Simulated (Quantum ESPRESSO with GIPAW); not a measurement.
# BN: NMR parameters from first principles

Wanted: NMR shieldings for each site of BN.

Method: DFT, PBEsol, plane-wave PAW (pslibrary 1.0.0 recipes), scalar-relativistic, GIPAW; a patched development version of the program, in Quantum ESPRESSO with GIPAW 8.0dev (patched build).

### Step 1. The structure

The structure is orthorhombic, space group Fmm2 (No. 42). The conventional cell has a = 2.515 Å, b = 6.045 Å, c = 4.340 Å, α = 90.00°, β = 90.00°, γ = 90.00°. Nearest to N lie 3 B at 1.45 Å. B has 3 N at 1.45 Å nearest. Farther neighbours and most contacts between anions are not listed.

The cell is a computed entry of the Materials Project; it need not be the form that is stable at ambient conditions.

This structure had its atoms relaxed beforehand (DFT, PBEsol, plane-wave PAW (pslibrary 1.0.0 recipes), Quantum ESPRESSO with GIPAW), starting from the database entry, since shieldings follow bond lengths closely.

### Step 2. The SCF step

First the ground state. The response equations take the occupied wavefunctions as exact, so conv_thr is set much tighter than for an energy. No empty states are asked for: the response is solved without them. The mesh has a spacing of 0.28 Å⁻¹ at most. The PAW files were made with ld1.x from the pslibrary 1.0.0 recipes, with GIPAW reconstruction switched on.

scf.in

```
&control
  calculation = 'scf'
  prefix = 'x'
  outdir = './tmp/'
  pseudo_dir = './'
/
&system
  ibrav = 0
  nat = 2
  ntyp = 2
  ecutwfc = 55
  ecutrho = 340
  nbnd = 4
  nosym = .true.
/
&electrons
  conv_thr = 1.0d-10
  mixing_beta = 0.7
  electron_maxstep = 100
/
ATOMIC_SPECIES
  N 14.007 N.pbesol-n-kjpaw_psl.1.0.0-gipaw.UPF
  B 10.810 B.pbesol-n-kjpaw_psl.1.0.0-gipaw.UPF
CELL_PARAMETERS angstrom
  2.50804092 0.00000000 0.00000000
  -1.24671076 2.17623104 0.00000000
  -0.63066508 -1.08811552 3.02254000
ATOMIC_POSITIONS crystal
  N 0.65714926 0.32483188 0.99338673
  B 0.99099974 0.99105212 -0.00658173
K_POINTS automatic
  11 11 11 0 0 0
```

Command:

```sh
$ mpirun -np 4 pw.x -nk 4 -in scf.in > scf.out
```

The program printed:

```text
[...]
as large as its charge; the limit is 4.5
     Functions over the limit replaced by smooth ones with the moment of the charge, as mend_augmentation asks: 2
     This moves results (see INPUT_PW). Waves and levels in the save fit builds from 8.0dev_s219 on

     bravais-lattice index     =            0
     lattice parameter (alat)  =       4.7395  a.u.
     unit-cell volume          =     111.3290 (a.u.)^3
     number of atoms/cell      =            2
     number of atomic types    =            2
     number of electrons       =         8.00
     number of Kohn-Sham states=            4
     kinetic-energy cutoff     =      55.0000  Ry
     charge density cutoff     =     340.0000  Ry
     scf convergence threshold =      1.0E-10
     mixing beta               =       0.7000
     number of iterations used =            8  plain     mixing
     Exchange-correlation= SLA-PW-PSX-PSC
                           (   1   4  10   8   0   0   0)
[...]
N                 5.00    14.00700     N ( 1.00)
     B                 3.00    10.81000     B ( 1.00)

     No symmetry found
[...]
number of k points=   666

     Number of k-points >= 100: set verbosity='high' to print them.

     Dense  grid:    11749 G-vectors     FFT dimensions: (  27,  27,  40)

     Smooth grid:     6119 G-vectors     FFT dimensions: (  24,  24,  30)

     Check: negative core charge=   -0.000006

     Initial potential from superposition of free atoms

     starting charge       7.9997, renormalised to       8.0000
     Starting wfcs are    8 randomized atomic wfcs

     Self-consistent Calculation

     iteration #  1     ecut=    55.00 Ry     beta= 0.70
     Davidson diagonalization with overlap
     ethr =  1.00E-02,  avg # of iterations =  2.0

     total energy              =     -39.07089369 Ry
     estimated scf accuracy    <       0.36645493 Ry

     iteration #  2     ecut=    55.00 Ry     beta= 0.70
     Davidson diagonalization with overlap
     ethr =  4.58E-03,  avg # of iterations =  2.7

     total energy              =     -39.17508828 Ry
     estimated scf accuracy    <       0.14759794 Ry

     iteration #  3     ecut=    55.00 Ry     beta= 0.70
     Davidson diagonalization with overlap
     ethr =  1.84E-03,  avg # of iterations =  2.0

     total energy              =     -39.19434784 Ry
     estimated scf accuracy    <       0.00289101 Ry

[...]
negative rho (up, down):  1.830E-05 0.000E+00

[...]
negative rho (up, down):  3.206E-06 0.000E+00

[...]
total energy              =     -39.19660218 Ry
[...]
iteration # 17     ecut=    55.00 Ry     beta= 0.70
     Davidson diagonalization with overlap
     ethr =  9.84E-12,  avg # of iterations =  2.8

     total energy              =     -39.19660218 Ry
     estimated scf accuracy    <          2.2E-10 Ry

     iteration # 18     ecut=    55.00 Ry     beta= 0.70
     Davidson diagonalization with overlap
     ethr =  2.78E-12,  avg # of iterations =  1.9

     End of self-consistent calculation
     [one-electron energies left out]

!    total energy              =     -39.19660218 Ry
     total all-electron energy =      -158.764238 Ry
     estimated scf accuracy    <          1.3E-11 Ry

     The total energy is the sum of the following terms:
     one-electron contribution =      -4.36271874 Ry
     hartree contribution      =       6.80467303 Ry
     xc contribution           =      -8.72071093 Ry
     ewald contribution        =     -20.31189730 Ry
     one-center paw contrib.   =     -12.60594825 Ry

     convergence has been achieved in  18 iterations
[...]
JOB DONE.
```

It took 19 s on 4 MPI ranks of Arm Neoverse V1, shared host; peak memory 0.23 GiB; 76 s of CPU time.

It converged in 18 cycles to an estimated accuracy of 1e-11 Ry, on 666 irreducible k-points.

### Step 3. Shieldings

The job finds the current that a weak uniform field induces (applied as a long wave, q_gipaw) and the field that this current makes at each nucleus. On atoms with p or d valence electrons much of the paramagnetic part arises close to the nucleus, where the PAW partial waves rebuild the true states. pawproj makes the reconstruction use the PAW data sets' own projectors.

nmr.in

```
&inputgipaw
  job = 'nmr'
  prefix = 'x'
  tmp_dir = './tmp/'
  restart_mode = 'from_scratch'
  verbosity = 'low'
  q_gipaw = 0.01
  spline_ps = .true.
  conv_threshold = 1.0d-11
  use_nmr_macroscopic_shape = .false.
  pawproj(1) = .true.
  pawproj(2) = .true.
/
```

Command:

```sh
$ mpirun -np 4 gipaw.x -in nmr.in > nmr.out
```

The program printed:

```text
[banner, memory and clock lines left out]
[a note of our patched build left out]

     Parallelizing q-star over 1 images

     IMPORTANT: XC functional enforced from input :
     Exchange-correlation= PBESOL
                           (   1   4  10   8   0   0   0)
     Any further DFT definition will be discarded
     Please, verify this is what you really want

     In N.pbesol-n-kjpaw_psl.1.0.0-gipaw.UPF the largest augmentation function (projectors 1 and 4, L = 1) is 9.4 times
     as large as its charge; the limit is 4.5
     Functions over the limit replaced by smooth ones with the moment of the charge, as in the saved run: 2

     Check: negative core charge=   -0.000006
[...]
alpha_pv=     36.5802 eV

     spline_ps is .false., expect some extrapolation errors

     q-space interpolation up to    66.00 Rydberg

     GIPAW job: nmr
     NMR macroscopic correction: no
[...]
Computing the magnetic susceptibility     isolve=0    ethr=  0.1000E-10
     Starting from scratch
     k-point #    1 of   666      pool #  1    cpu time:       0.7
[...]
End of magnetic susceptibility calculation

     f-sum rule (1st term):
            -7.7933         -0.0001         -0.0000
            -0.0001         -7.7934          0.0000
             0.0000          0.0000         -7.7878

     f-sum rule (2nd term):
            -0.1085          0.0001          0.0000
             0.0001         -0.1084         -0.0000
             0.0000         -0.0000         -0.1139

     f-sum rule (should be    -7.9014):
            -7.9018          0.0000          0.0000
             0.0000         -7.9018         -0.0000
             0.0000         -0.0000         -7.9018

[... susceptibilities left out ...]
     Contributions to the NMR chemical shifts: -------------------------------

     Macroscopic shape contribution in ppm:                    0.00
             0.0000          0.0000          0.0000
             0.0000          0.0000          0.0000
             0.0000          0.0000          0.0000

     Core contribution in ppm:

     Atom  1  N   pos: (  0.245886 -0.149124  1.197170)  core sigma:         235.22
     Atom  2  B   pos: (  0.500017  0.862793 -0.007932)  core sigma:         164.77

     Bare contribution in ppm:

     Atom  1  N   pos: (  0.245886 -0.149124  1.197170)  bare sigma:          -4.37
[...]
Atom  2  B   pos: (  0.500017  0.862793 -0.007932)  bare sigma:         -64.83
[...]
Diamagnetic contribution in ppm:

     Atom  1  N   pos: (  0.245886 -0.149124  1.197170)  dia sigma:           7.37
[...]
Atom  2  B   pos: (  0.500017  0.862793 -0.007932)  dia sigma:           3.35
[...]
Paramagnetic contribution in ppm:

     Atom  1  N   pos: (  0.245886 -0.149124  1.197170)  para sigma:         -91.25
[...]
Atom  2  B   pos: (  0.500017  0.862793 -0.007932)  para sigma:         -41.50
[...]
Paramagnetic US occ-occ contribution in ppm:

     Atom  1  N   pos: (  0.245886 -0.149124  1.197170)  para_oo sigma:          -0.40
[...]
Atom  2  B   pos: (  0.500017  0.862793 -0.007932)  para_oo sigma:          -0.28
[...]
Paramagnetic US L_R Q_R contribution in ppm:

     Atom  1  N   pos: (  0.245886 -0.149124  1.197170)  para_lq sigma:         -49.77
[...]
Atom  2  B   pos: (  0.500017  0.862793 -0.007932)  para_lq sigma:          -3.54
[...]
Total NMR chemical shifts in ppm: ---------------------------------------
     (adopting the Simpson convention for anisotropy and asymmetry)-----------

     Atom  1  N   pos: (  0.245886 -0.149124  1.197170)  Total sigma:          96.81
            21.7506         -5.9222         -0.0002
            -5.9215         14.9722          0.0001
            -0.0001         -0.0000        253.7170

     N       1    anisotropy:    235.36    eta:    0.0870
[...]
Atom  2  B   pos: (  0.500017  0.862793 -0.007932)  Total sigma:          57.97
            45.0531          0.2802          0.0010
             0.2804         45.3570         -0.0002
             0.0004         -0.0000         83.4960

     B       2    anisotropy:     38.29    eta:    0.0250
[...]
```

Run time: 3.8 min. Hardware: 4 MPI ranks; peak memory 0.19 GiB.

The f-sum rule is met to 4.0e-4 of 7.9 (0.005 %). Converged shieldings require that this miss be small, but a small miss does not prove them. This build smooths some augmentation functions of the files as it reads them, which, it says, moves results; by how much was not measured here.

From the symmetric part of each tensor, with principal values σ11 ≤ σ22 ≤ σ33: σ_iso is their mean, the span is σ33 − σ11 and the skew 3(σ_iso − σ22)/span. (gipaw.x prints an anisotropy in another convention.)

| site | atom no. | atoms in cell | σ_iso (ppm) | span (ppm) | skew |
| --- | --- | --- | --- | --- | --- |
| N | 1 | 1 | 96.8 | 242.2 | 0.89 |
| B | 2 | 1 | 58.0 | 38.6 | 0.97 |

The macroscopic shape term is switched off. For a spherical sample the valence susceptibility of this run would add about 10 ppm to every site, a rough estimate, since the susceptibility converges slowly and lacks part of the PAW terms. Differences within the crystal don't depend on it, but shieldings of different compounds can't be compared to better than a few ppm without it.

In this run the largest span is that of N (site symmetry mm2), with principal values 11.5, 25.2 and 253.7 ppm.

How the isotropic values are made up (ppm). The core part is that of the free atom's core; bare is the current of the smooth valence states; the last two are what the PAW spheres add to the diamagnetic and the paramagnetic current:

| site | core | bare | reconstruction, dia | reconstruction, para |
| --- | --- | --- | --- | --- |
| N | 235.2 | -4.4 | 7.4 | -141.4 |
| B | 164.8 | -64.8 | 3.3 | -45.3 |

11B also has a quadrupolar coupling here. It is not given: on PAW files the efg job of this gipaw.x leaves out the augmentation charge of neighbouring atoms and can miss by tens of per cent.

### Step 4. Sites, surroundings and shifts

Covalently bonded atoms count as neighbours within 1.18 times the sum of their radii. Otherwise a cation's neighbours lie within 1.2 times its shortest bond (1.3 for large cations, each anion's radius taken off where they differ), and an anion's are the cations that count it.

| site | atom no. | atoms in cell | surroundings | bonds (Å) | σ_iso (ppm) |
| --- | --- | --- | --- | --- | --- |
| N | 1 | 1 | bound to B3 | 1.449 | 96.8 |
| B | 2 | 1 | BN3 | 1.449 | 58.0 |

### Step 5. Outcome

- 11B shielding without shape term: 58.0 ppm
- 15N shielding without shape term: 96.8 ppm

What this shows: 11B has one site (BN3), with isotropic shielding 58.0 ppm (shape term left out). A shift needs a reference, δ = σ_ref − σ, fixed on measured compounds; for 11B of this kind at this level too few were at hand, or they scattered too widely about a line, so none is given. No sound run at another cutoff or mesh is at hand, so convergence rests on the f-sum rule and on experience with these files. This build of gipaw.x prints that it is not audited and that its numbers are no references by themselves. It also reports spline_ps as false although the input sets it; why was not traced.

[Banner, clock, file and message-heading lines were taken out of the pw.x and gipaw.x logs.]

[Logs are printed without paths, hosts, clocks, repeated set-up lines and the standing remarks that a program may print on its own settings, such as how far it seeks lower states.]

[Hosts, paths, dates, database ids (printed as entryN), source tags and the programs' standing remarks are cut or masked in the printed files.]

[Where no reference line passes its bar on scatter, no shift is given, so a measured shift of this compound may stand uncompared.]
